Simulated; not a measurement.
**Bands by layer and vacuum level of bilayer T-GeI2**

How far below the vacuum do the levels of bilayer T-GeI2 lie, and where along the normal do they sit?

Calculated with an electronic-structure code; DFT, PBEsol, plane-wave PAW, default files, scalar-relativistic, in the first sound run; inputs show where later runs differ.

## (1) Starting point

The cell holds 6 atoms: 4 I and 2 Ge. Cell: a = 4.130 Å, b = 4.130 Å, c = 25.185 Å, α = 90.0°, β = 90.0°, γ = 120.0°. It derives from GeI2. How the cell was made: sheets cut from a layered crystal; 2 sheets. Regions: L1, 1 atom (1 I); L2, 1 atom (1 Ge); L3, 1 atom (1 I); rest, 3 atoms (2 I and 1 Ge). Vacuum lies along c.

## (2) Layer-resolved bands, DOS and potential

This is the main run. States are solved along the surface zone's path and weighed by where they lie along the normal, since photoemission sees the top layers.

input.yaml

```yaml
crystal:
  lattice:
    - [4.1300000002, 0.0, 0.0]
    - [-2.0650000001, 3.5766849178, 0.0]
    - [0.0, 0.0, 25.185]
  atoms:
    - { symbol: I, position: [0.3333333333, 0.6666666667, 0.7004005681] }
    - { symbol: Ge, position: [0.0, 0.0, 0.6310210217] }
    - { symbol: I, position: [0.6666666667, 0.3333333333, 0.5616307524] }
    - { symbol: I, position: [0.3333333333, 0.6666666667, 0.4383692476] }
    - { symbol: Ge, position: [0.0, 0.0, 0.3689789783] }
    - { symbol: I, position: [0.6666666667, 0.3333333333, 0.2995994319] }
kpoints:
  mp_grid: { grid: [6, 6, 1] }
scf:
  occupations: { method: fermi_dirac, width: 0.02 }
  n_extra_bands: 12
hamiltonian:
  xc: pbesol
  pseudopotentials: { kind: paw }
output:
  forces: true
  write_potential: true
  volumetric_format: []
  efg: { contact_densities: true }
  dos:
    projected: true
    de: 0.05
    e_range: [-30, 12]
    method: { smearing: { sigma: 0.12, scheme: gaussian } }
  eigenstates:
    kpoints:
      - [0.33333333, 0.33333333, 0.0]
      - [0.31666667, 0.31666667, 0.0]
      - [0.3, 0.3, 0.0]
      - [0.28333333, 0.28333333, 0.0]
      - [0.26666667, 0.26666667, 0.0]
      - [0.25, 0.25, 0.0]
      # [... 40 more points ...]
      - [0.36666667, 0.26666667, 0.0]
      - [0.35, 0.3, 0.0]
    e_range: [-8.0, 6.0]
    unfold:
      supercell_matrix: [[1, 0, 0], [0, 1, 0], [0, 0, 1]]
      layers:
        axis: 3
        edges: [0.140775, 0.403674, 0.403774, 0.596226, 0.596326, 0.859224]
```

Started as:

```bash
$ dft run input.yaml --threads 2 --pin off --max-ram 6144MiB --backend cpu --events-out ev --progress --plain --runs-dir out
```

Numbers of over 12 decimals in the logs are rounded to 6 here.

Log:

```text
scf.n_extra_bands = 12 over 48 filled bands (N_el = 96.0): the run solves 60 bands
I: output.efg is read without spin–orbit coupling, which moves field gradients at and beside such atoms by some per cent and up to a factor of two; PAW files take it under magnetization.noncollinear and magnetization.spin_orbit
Engine: dft, aarch64-unknown-linux-gnu
Pseudopotentials: kind: paw
Pseudopotential: I, paw, valence charge 17, recommended cutoff 420 eV (normal), I.paw
Pseudopotential: Ge, paw, valence charge 14, recommended cutoff 420 eV (normal), Ge.paw
Functional definition: PBEsol
  exchange = pbesol_x
  correlation = pbesol_c
Crystal: 6 atoms, lattice volume = 372.025 Å³
Basis set: ecut = 420 eV, 7189 PW (Γ), exchange–correlation on 60×60×360 points (8 copies of the dense FFT grid, shifted against one another)
Bands: 60, of which v1, the nominal top of the filled ones, is band 48 counted from 1 (47 counted from 0)
Symmetry: 12 space group operations
Space group: P-3m1 (ITA 164), of the structure as read, at distance tolerance 7.2e-5 Å
k-points: 7 of 36
Non-local potential: I, projectors of the file, l = 0: 2, l = 1: 2, l = 2: 2, l = 3: 2
Non-local potential: Ge, projectors of the file, l = 0: 2, l = 1: 2, l = 2: 3, l = 3: 1
PAW form: soft (Blöchl's): semilocal exchange-correlation on the pseudo side does not see the compensation charge
PAW frozen core: I, regenerated for the run's functional, and the local potential with it (the file was generated under x = pbe(κ = 0.804, μ = 0.219515), c = pbe(β = 0.066725))
PAW frozen core: Ge, regenerated for the run's functional, and the local potential with it (the file was generated under x = pbe(κ = 0.804, μ = 0.219515), c = pbe(β = 0.066725))
PAW one-centre angular grid: I, 590 points (default); XC on 64 Gauss nodes
PAW one-centre angular grid: Ge, 590 points (default); XC on 64 Gauss nodes
Initial density: superposition of atomic densities (neutral atoms: chi_scale 0, normalization atom), corrected by the library's trained network
Initial wavefunctions: pseudopotential atomic-orbital guess
Functional: x = pbesol(κ = 0.804, μ = 0.123457), c = pbesol(β = 0.046)
SCF iter   1: F=—  HF=-38238.080209 eV  |F-HF|=—  |Δ(HF+E_count)|=         —  Δρ=1.28e-3  dr2=1.42e-2  ethr=1.77e-3  ⟨swp⟩=11.1  Hψ=1987  notcnv=0
preconditioner: auto → Resta (q_TF=auto, 2.177 Å⁻¹)  ε∞=2.4  [insulator: Δε(μ)=1.930 eV  Ē_g=9.810 eV  σ=0.020 eV  W_gap=1.00  n_scr=82 (ndim 8)  ℏωp=11.6 eV  f_vac=0.476  D(μ)=0.00/eV (n_scr^D=0)  ε∞_Penn≈2.4  vacuum switching on, ρ_ref=7.0e-3 e/Å³]
SCF iter   2: F=—  HF=-38238.075710 eV  |F-HF|=—  |Δ(HF+E_count)|=   4.50e-3  Δρ=8.97e-4  dr2=8.22e-3  ethr=1.48e-5  ⟨swp⟩=3.0  Hψ=764  notcnv=0  defer=36
SCF iter   3: F=—  HF=-38238.076089 eV  |F-HF|=—  |Δ(HF+E_count)|=   3.79e-4  Δρ=4.98e-4  dr2=9.06e-3  ethr=8.56e-6  ⟨swp⟩=3.0  Hψ=539  notcnv=0  defer=36
SCF iter   4: F=—  HF=-38238.075605 eV  |F-HF|=—  |Δ(HF+E_count)|=   4.84e-4  Δρ=2.01e-4  dr2=3.24e-4  ethr=8.56e-6  ⟨swp⟩=2.1  Hψ=463  notcnv=0  defer=36
SCF iter   5: F=—  HF=-38238.075839 eV  |F-HF|=—  |Δ(HF+E_count)|=   2.34e-4  Δρ=1.81e-4  dr2=3.45e-4  ethr=3.37e-7  ⟨swp⟩=2.0  Hψ=720  notcnv=0  defer=36
SCF iter   6: F=—  HF=-38238.075776 eV  |F-HF|=—  |Δ(HF+E_count)|=   6.30e-5  Δρ=3.72e-5  dr2=9.86e-6  ethr=3.37e-7  ⟨swp⟩=3.0  Hψ=720  notcnv=0  defer=36
SCF iter   7: F=—  HF=-38238.075797 eV  |F-HF|=—  |Δ(HF+E_count)|=   2.13e-5  Δρ=1.04e-5  dr2=1.25e-6  ethr=1.03e-8  ⟨swp⟩=2.0  Hψ=588  notcnv=0  defer=36
SCF iter   8: F=-38238.075798 eV  HF=-38238.075798 eV  |F-HF|=3.87e-8  |Δ(HF+E_count)|=   7.92e-7  Δρ=3.21e-6  dr2=7.14e-8  ethr=1.04e-10  ⟨swp⟩=18.4  Hψ=3558  notcnv=0
SCF 1 converged in 8 iterations: F = -38238.075798 eV  dr2 = 7.14e-8
  greatest PAW one-centre occupation: 0.999 electrons in one spin orbital (limit 2), on the I atom at site 3 (counted from 0), in its partial waves of l = 2
NSCF: frozen V_eff on 48 k-points
WARN: The input density's exchange-correlation potential varies sharply where the density is thin. Do not read a vacuum level from v_tot or v_xc, or from such a field of the output density. On a cell that repeats whose density bears no net charge and no dipole along the vacuum's axis use v_es (v_loc + v_h of the components); under efield.dipole_correction with no amplitude use v_es + v_field, which holds any external [...]
SCF converged after 8 iterations
Free energy (F): -38238.075798 eV
Harris-Foulkes:  -38238.075798 eV  (|F-HF|=3.87e-8)
Internal energy: -38238.075798 eV  (E = F + TS)
E sigma→0 (E₀):  -38238.075798 eV
Fermi energy:    1.947191 eV
--- Per-component energies (eV) ---
  E_band       = -2354.281189
  E_kinetic    = 975.342038
  E_local      = -71817.043995  (includes V_loc(G=0)·N_el)
  E_nonlocal   = 471.272376
  E_hartree    = 35461.338098
  E_xc         = -657.818936
  E_vxc        = -641.466595  (∫ρ·V_xc dr)
  E_paw        = -22888.461969  (= ΣΔE_a)
  E_vpaw       = -2265.077707  (= ΣTr[D̂ρ^β])
  E_aug_tail   = 0.000618  (compensation charges beyond the density's cutoff)
  E_ewald      = 20213.811532
  E_core_change = 3.484441  (= ΣΔE_core)
  E_smearing   = -0.000000  (= −TS)
  E_closure    = 0.000000  (closes the sum)
  Σ components = -38238.075798   (vs F -38238.075798, Δ=0.00e0)
--- Forces (eV/Å), atoms counted from 1 ---
  atom   1  I      0.00000000    -0.00000000     0.05986499
  atom   2  Ge     0.00000000     0.00000000     0.03226451
  atom   3  I      0.00000000     0.00000000     0.03690740
  atom   4  I      0.00000000    -0.00000000    -0.03690740
  atom   5  Ge    -0.00000000    -0.00000000    -0.03226451
  atom   6  I      0.00000000     0.00000000    -0.05986499
  max |Σ_I F_I| component: 7.52e-18 eV/Å
--- PAW observables at the nuclei: V_zz in 10²¹ V/m², potentials from the cell's mean, atoms counted from 1 ---
  atom   1  I  V_zz =    +2.697283   η = 0.0000   by run symmetry: allowed
            electrostatic potential = -8881.440228 V   contact ρ = 1601692.388445 e/Å³
  atom   2  Ge V_zz =    +0.311251   η = 0.0000   by run symmetry: allowed
            electrostatic potential = -4313.723518 V   contact ρ = 209914.919697 e/Å³
  atom   3  I  V_zz =    +3.587808   η = 0.0000   by run symmetry: allowed
            electrostatic potential = -8881.401978 V   contact ρ = 1601695.947131 e/Å³
  atom   4  I  V_zz =    +3.587808   η = 0.0000   by run symmetry: allowed
            electrostatic potential = -8881.401978 V   contact ρ = 1601695.947131 e/Å³
  atom   5  Ge V_zz =    +0.311251   η = 0.0000   by run symmetry: allowed
            electrostatic potential = -4313.723518 V   contact ρ = 209914.919697 e/Å³
  atom   6  I  V_zz =    +2.697283   η = 0.0000   by run symmetry: allowed
            electrostatic potential = -8881.440228 V   contact ρ = 1601692.388445 e/Å³
--- Band table (eV; the first three rows and the last of 7) ---
  k-point 0: bands = [... 44 lower, -0.0301, -0.0301, 0.0654, 0.8575, 2.9025, 3.0751, 3.4756, 3.4756, ... 8 higher]
  k-point 1: bands = [... 44 lower, -0.1215, 0.0424, 0.7487, 0.9560, 3.2476, 3.5694, 3.7997, 3.9590, ... 8 higher]
  k-point 2: bands = [... 44 lower, -0.3672, -0.1363, 0.0110, 0.3546, 3.5438, 3.8951, 4.1517, 4.2439, ... 8 higher]
  k-point 6: bands = [... 44 lower, -0.5447, -0.5447, 0.1370, 0.6304, 4.0215, 4.0215, 4.6760, 4.7449, ... 8 higher]
```

The job ended after 27 s (2 threads of Arm Neoverse V2, shared host; peak memory 0.95 GiB; 53 s of CPU time).

This step gave:

| Item | Value |
| --- | --- |
| free energy | -38238.0758 eV |
| Fermi energy | 1.947 eV |
| symmetry operations | 12 |
| gap on the k-mesh | 1.947 eV |
| zero of energy | valence-band maximum |
| share of occupied states in no projected shell | 0.0036 of the occupied states in the window |
| ionisation potential, upper face | 5.555 eV |
| upper vacuum level less the lowest empty level (Kohn–Sham affinity) | 3.609 eV |
| ionisation potential, lower face | 5.555 eV |

A(k,E), total over k along the path and E. Zero: valence-band maximum.

Values in eV⁻¹, 12 rows by 16 columns, each cell a mean:
```
1.2 1.0 0.7 0.5 0.4 0.5 0.7 0.6 0.4 0.6 1.4 2.0 2.1 1.8 0.9 1.1
3.5 3.5 3.5 3.3 2.4 0.8 0.4 0.5 1.6 3.0 3.3 3.2 3.1 3.4 3.9 3.5
1.1 1.3 1.7 2.2 3.2 4.6 4.3 4.6 3.9 2.5 2.1 2.1 2.2 1.8 1.2 1.1
0.1 0.2 0.2 0.2 0.3 0.6 1.3 0.9 0.4 0.3 0.2 0.2 0.2 0.2 0.2 0.1
0.2 0.2 0.3 0.3 0.5 0.6 0.5 0.5 0.5 0.3 0.2 0.2 0.2 0.2 0.2 0.2
1.6 1.8 1.9 1.9 2.0 2.2 2.4 2.4 2.3 2.1 1.6 1.0 0.8 1.2 1.7 1.6
2.3 2.2 2.2 3.1 4.2 5.5 7.3 6.5 4.3 3.1 3.5 3.9 3.9 3.3 2.3 2.3
2.0 2.2 3.1 2.9 3.6 3.2 1.5 2.1 3.8 4.0 3.4 3.4 3.4 2.5 2.1 2.0
3.3 3.3 3.0 3.2 1.6 0.4 0.3 0.3 0.9 2.0 1.9 1.6 1.7 2.6 3.3 3.3
2.4 2.1 1.4 0.4 0.2 0.1 0.1 0.1 0.1 0.3 1.3 1.8 1.7 1.8 2.1 2.4
0.2 0.2 0.1 0.1 0.1 0.1 0.1 0.1 0.1 0.1 0.1 0.2 0.3 0.2 0.2 0.2
0.1 0.1 0.1 0.0 0.1 0.3 0.4 0.4 0.2 0.0 0.0 0.1 0.1 0.1 0.1 0.1
```
Columns: k along the path (Å⁻¹) from 0 to 2.40; rows upwards: E (eV) from -6.71 to 4.97.

A(k,E), top over k along the path and E. Zero: valence-band maximum.

Ten even steps from '_' (0.01 eV⁻¹) to '@' (2.99 eV⁻¹), each cell a mean:
```
______________________......__________..::::::::::::________
::::::::....__________________________....::::::::....::::::
========++====--..______________..::::----------------====++
------------====++==::........--++++++++++========++++==----
__....::::::--==++**####**####**==--::::::::::::::........__
__________________..::--==----::....________________________
____________________________________________________________
____________________________________________________________
____________________________________________________________
__........::::::::::::......::::::....______________________
..::::::..............::::--::....::::::::........::::::::..
..........::::::--==++%%@@%%++==--------====------::........
::::::::::::--====--++++==++**++--::::::----------------::::
::::::::--==--::--++--......::==++++==----::::::::::::::::::
____..::::::::--==::............::::::----========--::..____
::----------==::..______________..::::..........::--====--::
**++==----::..______________________..::....______....--++**
........________________________________..::::::::::::::....
____________________________________________________________
____________________________________________________________
____________________________________________________________
____________________________________________________________
```
Columns: k along the path (Å⁻¹) from 0 to 2.40; rows upwards: E (eV) from -6.71 to 4.97.

A(k,E), middle over k along the path and E. Zero: valence-band maximum.

Ten even steps from '0' (0.01 eV⁻¹) to '9' (3.67 eV⁻¹), each cell a mean:
```
000000000000000000012211210000
111110000000000000001111111111
322333220000000001111111122223
111112222210000222233333333221
000011112333333321111112110000
000000000012221100000000000000
000000000000000000000000000000
000000000000000000000000000000
000000000000000000000000000000
111112222221112221100000000001
222211111112222112222111122222
111122234668986444444444321111
333323453355455532223333344333
222223323421112344432222222222
001232223221112222223333321100
223222331000000012222222233322
554333200000000000221100011345
111110000000000000011222222221
000000000000000000000000000000
000000000000000000000000000000
000000000000000000000000000000
000000000000000000000000000000
```
Columns: k along the path (Å⁻¹) from 0 to 2.40; rows upwards: E (eV) from -6.71 to 4.97.

Peaks of A(k,E) at the labelled points: for each region the eleven nearest the zero at most, each over 6 % of that point's highest, and the highest may be left out; weight and spread sum the levels within three half widths or 0.3 eV, so near peaks share levels. Peaks of the spectral function, the first 40 of 77 rows:

| point | weight on | E (eV) | A (1/eV) | weight near the peak | rms spread of levels (eV) |
| --- | --- | --- | --- | --- | --- |
| K | total | -4.01 | 5.589 | 5 | 0.162 |
| K | total | -3.69 | 7.804 | 6 | 0.197 |
| K | total | -2.13 | 4.63 | 2 | 0 |
| K | total | -1.51 | 4.668 | 2 | 0 |
| K | total | -0.83 | 2.593 | 1 | 0 |
| K | total | -0.33 | 2.445 | 1 | 0 |
| K | total | 3.07 | 4.585 | 2 | 0 |
| K | total | 3.77 | 6.519 | 4 | 0.192 |
| K | total | 4.19 | 2.915 | 3 | 0.196 |
| K | top | -4.01 | 1.636 | 1.573 | 0.159 |
| K | top | -3.69 | 2.574 | 1.877 | 0.191 |
| K | top | -2.13 | 1.508 | 0.657 | 0 |
| K | top | -1.51 | 1.341 | 0.568 | 0 |
| K | top | -0.83 | 0.788 | 0.305 | 0 |
| K | top | -0.33 | 0.729 | 0.297 | 0 |
| K | top | 3.07 | 1.73 | 0.758 | 0 |
| K | top | 3.77 | 2.387 | 1.422 | 0.185 |
| K | top | 4.19 | 0.975 | 1.086 | 0.19 |
| K | middle | -4.01 | 2.314 | 1.851 | 0.164 |
| K | middle | -3.71 | 2.66 | 2.243 | 0.207 |
| K | middle | -2.13 | 1.613 | 0.686 | 0 |
| K | middle | -1.51 | 1.984 | 0.864 | 0 |
| K | middle | -0.83 | 1.016 | 0.389 | 0 |
| K | middle | -0.33 | 0.986 | 0.406 | 0 |
| K | middle | 3.07 | 1.123 | 0.482 | 0 |
| K | middle | 3.77 | 1.741 | 1.153 | 0.207 |
| K | middle | 4.19 | 0.963 | 0.826 | 0.206 |
| Γ | total | -2.55 | 2.43 | 1 | 0 |
| Γ | total | -1.25 | 10.63 | 10 | 0.221 |
| Γ | total | -1.05 | 11.13 | 9 | 0.162 |
| Γ | total | -0.11 | 2.62 | 1 | 0 |
| Γ | total | 2.09 | 3.972 | 4 | 0.251 |
| Γ | total | 2.57 | 7.452 | 4 | 0.067 |
| Γ | top | -2.55 | 0.627 | 0.25 | 0 |
| Γ | top | -1.07 | 3.618 | 2.733 | 0.154 |
| Γ | top | -0.11 | 0.788 | 0.296 | 0 |
| Γ | top | 2.09 | 1.376 | 1.474 | 0.251 |
| Γ | top | 2.59 | 2.946 | 1.596 | 0.067 |
| Γ | middle | -2.55 | 1.173 | 0.5 | 0 |
| Γ | middle | -1.31 | 4.424 | 3.762 | 0.203 |

The DOS has structure finer than the step of the table below, so its rows give means over 1 eV, whole bins alone (the curve runs from -26.2 to 6.32 eV). Peaks (eV: height): total -24.3: 88.5, -12.1: 14.0; I 5p -3.2: 5.62, -1.9: 8.69, -1.5: 9.20, -0.6: 4.32; I 5s -12.1: 13.1; Ge 4s -7.8: 5.31, -7.4: 2.77, -0.6: 1.09; Ge 4p -12.3: 0.939, -3.2: 1.86, 3.0: 6.07.

DOS against E, zero at the valence-band maximum; means over each step; values in states/eV/cell:

| E (eV) | total | I 5p | I 5s | Ge 4s | Ge 4p | Ge 3d |
| --- | --- | --- | --- | --- | --- | --- |
| -25 | 0.282 | 5.1e-5 | 2.7e-5 | 0 | 0 | 0.282 |
| -24 | 19.7 | 0.00326 | 0.00167 | 5.6e-6 | 1.5e-4 | 19.7 |
| -23 | 0 | 0 | 0 | 0 | 0 | 0 |
| -22 | 0 | 0 | 0 | 0 | 0 | 0 |
| -21 | 0 | 0 | 0 | 0 | 0 | 0 |
| -20 | 0 | 0 | 0 | 0 | 0 | 0 |
| -19 | 0 | 0 | 0 | 0 | 0 | 0 |
| -18 | 0 | 0 | 0 | 0 | 0 | 0 |
| -17 | 0 | 0 | 0 | 0 | 0 | 0 |
| -16 | 0 | 0 | 0 | 0 | 0 | 0 |
| -15 | 0 | 0 | 0 | 0 | 0 | 0 |
| -14 | 0.00175 | 2.0e-5 | 0.00143 | 3.0e-4 | 6.6e-6 | 0 |
| -13 | 2.06 | 0.0450 | 1.68 | 0.210 | 0.129 | 0 |
| -12 | 5.94 | 0.0292 | 5.44 | 0.0729 | 0.389 | 0.00168 |
| -11 | 0 | 0 | 0 | 0 | 0 | 0 |
| -10 | 0 | 0 | 0 | 0 | 0 | 0 |
| -9 | 0 | 0 | 0 | 0 | 0 | 0 |
| -8 | 2.14 | 0.490 | 0.0932 | 1.55 | 2.4e-4 | 0 |
| -7 | 1.86 | 0.423 | 0.256 | 1.17 | 4.4e-4 | 0 |
| -6 | 1.2e-4 | 2.8e-5 | 2.4e-5 | 6.5e-5 | 0 | 0 |
| -5 | 0.168 | 0.109 | 0.00215 | 1.8e-4 | 0.0554 | 0 |
| -4 | 3.59 | 2.42 | 0.0561 | 0.0131 | 1.08 | 2.3e-4 |
| -3 | 5.44 | 3.94 | 0.0795 | 0.0490 | 1.34 | 3.6e-4 |
| -2 | 7.08 | 6.17 | 0.0481 | 0.0782 | 0.733 | 0.00149 |
| -1 | 5.68 | 5.08 | 0.0128 | 0.396 | 0.124 | 0.00122 |
| 0 | 2.04 | 1.57 | 0.00337 | 0.415 | 0.0307 | 0 |
| 1 | 0 | 0 | 0 | 0 | 0 | 0 |
| 2 | 0.672 | 0.106 | 0.0427 | 8.3e-4 | 0.489 | 0 |
| 3 | 7.66 | 2.07 | 0.185 | 0.00642 | 4.84 | 0 |
| 4 | 3.77 | 1.22 | 0.0730 | 0.00229 | 2.08 | 0 |
| 5 | 2.45 | 0.0412 | 0.00125 | 0.00177 | 0.0306 | 0 |

Sums over each group's atoms; a table of it gives point samples, which can step over narrow peaks. DOS of the group against E, zero at the valence-band maximum; 7 of 12 lines; values in states/eV:

| E (eV) | other layers: I 5p | layer 1: I 5p | layer 3: I 5p | other layers: I 5s | layer 2: Ge 4s | other layers: Ge 4s | layer 2: Ge 4p |
| --- | --- | --- | --- | --- | --- | --- | --- |
| -26 | 0 | 0 | 0 | 0 | 0 | 0 | 0 |
| -24 | 8.1e-4 | 4.0e-4 | 4.1e-4 | 4.0e-4 | 0 | 0 | 3.8e-5 |
| -22 | 0 | 0 | 0 | 0 | 0 | 0 | 0 |
| -20 | 0 | 0 | 0 | 0 | 0 | 0 | 0 |
| -18 | 0 | 0 | 0 | 0 | 0 | 0 | 0 |
| -16 | 0 | 0 | 0 | 0 | 0 | 0 | 0 |
| -14 | 0 | 0 | 0 | 0 | 0 | 0 | 0 |
| -12 | 0.0142 | 0.00557 | 0.00860 | 4.00 | 0.0351 | 0.0351 | 0.217 |
| -10 | 0 | 0 | 0 | 0 | 0 | 0 | 0 |
| -8 | 0.179 | 0.0875 | 0.0913 | 0.0200 | 0.572 | 0.572 | 6.7e-5 |
| -6 | 0 | 0 | 0 | 0 | 0 | 0 | 0 |
| -4 | 1.16 | 0.561 | 0.595 | 0.0303 | 0.00123 | 0.00123 | 0.557 |
| -2 | 3.55 | 2.17 | 1.37 | 0.0351 | 0.0409 | 0.0409 | 0.391 |
| 0 | 0.805 | 0.380 | 0.425 | 0.00216 | 0.219 | 0.219 | 0.0138 |
| 2 | 0.0189 | 0.00872 | 0.0102 | 0.0167 | 2.2e-4 | 2.2e-4 | 0.124 |
| 4 | 0.688 | 0.300 | 0.389 | 0.0354 | 0.00146 | 0.00146 | 1.03 |
| 6 | 0.00814 | 0.00286 | 0.00528 | 2.4e-4 | 4.0e-4 | 4.0e-4 | 0.00683 |

Simulated valence spectra by photon energy, shown to 13 eV, since a deeper line would dwarf them at some energies; the 100 % can be that line's tail at the edge; this run's widths, added to any smearing of the DOS itself: Gaussian 0.1 eV, Lorentzian 0.05 eV plus 0.03 an eV of depth. The intensity by binding energy, zero at the valence-band maximum; values in % of the maximum within 13 eV:

| binding energy (eV) | 21.2 eV | 150 eV | 400 eV | 1486.7 eV | 9251.7 eV |
| --- | --- | --- | --- | --- | --- |
| -1 | 0.598 | 1.11 | 1.14 | 0.786 | 0.407 |
| 0 | 19.9 | 15.5 | 21.0 | 24.0 | 14.3 |
| 1 | 64.9 | 40.5 | 55.7 | 63.7 | 35.6 |
| 2 | 91.1 | 56.9 | 76.7 | 83.1 | 43.9 |
| 3 | 51.5 | 32.9 | 47.7 | 53.5 | 28.3 |
| 4 | 32.5 | 21.5 | 31.2 | 33.9 | 17.4 |
| 5 | 1.96 | 2.69 | 3.10 | 2.61 | 1.41 |
| 6 | 0.759 | 2.56 | 2.62 | 1.93 | 1.24 |
| 7 | 5.21 | 17.3 | 20.0 | 20.8 | 15.8 |
| 8 | 4.91 | 16.1 | 19.0 | 19.7 | 14.3 |
| 9 | 0.360 | 3.32 | 3.17 | 2.08 | 1.50 |
| 10 | 0.166 | 3.80 | 3.49 | 2.19 | 1.75 |
| 11 | 0.105 | 7.29 | 6.89 | 5.42 | 5.00 |
| 12 | - | 85.1 | 84.3 | 83.5 | 83.3 |

[end of part 1 of 3]

[Logs are printed without paths, hosts, clocks, repeated set-up lines and the standing remarks that a program may print on its own settings, such as how far it seeks lower states.]

[Hosts, paths, dates, database ids (printed as entryN), source tags and the programs' standing remarks are cut or masked in the printed files.]

[Maps of the electrostatic potential energy from the program leave out the sawtooth potential of an applied field or a dipole correction, so their vacuum need not be flat; work functions include it.]
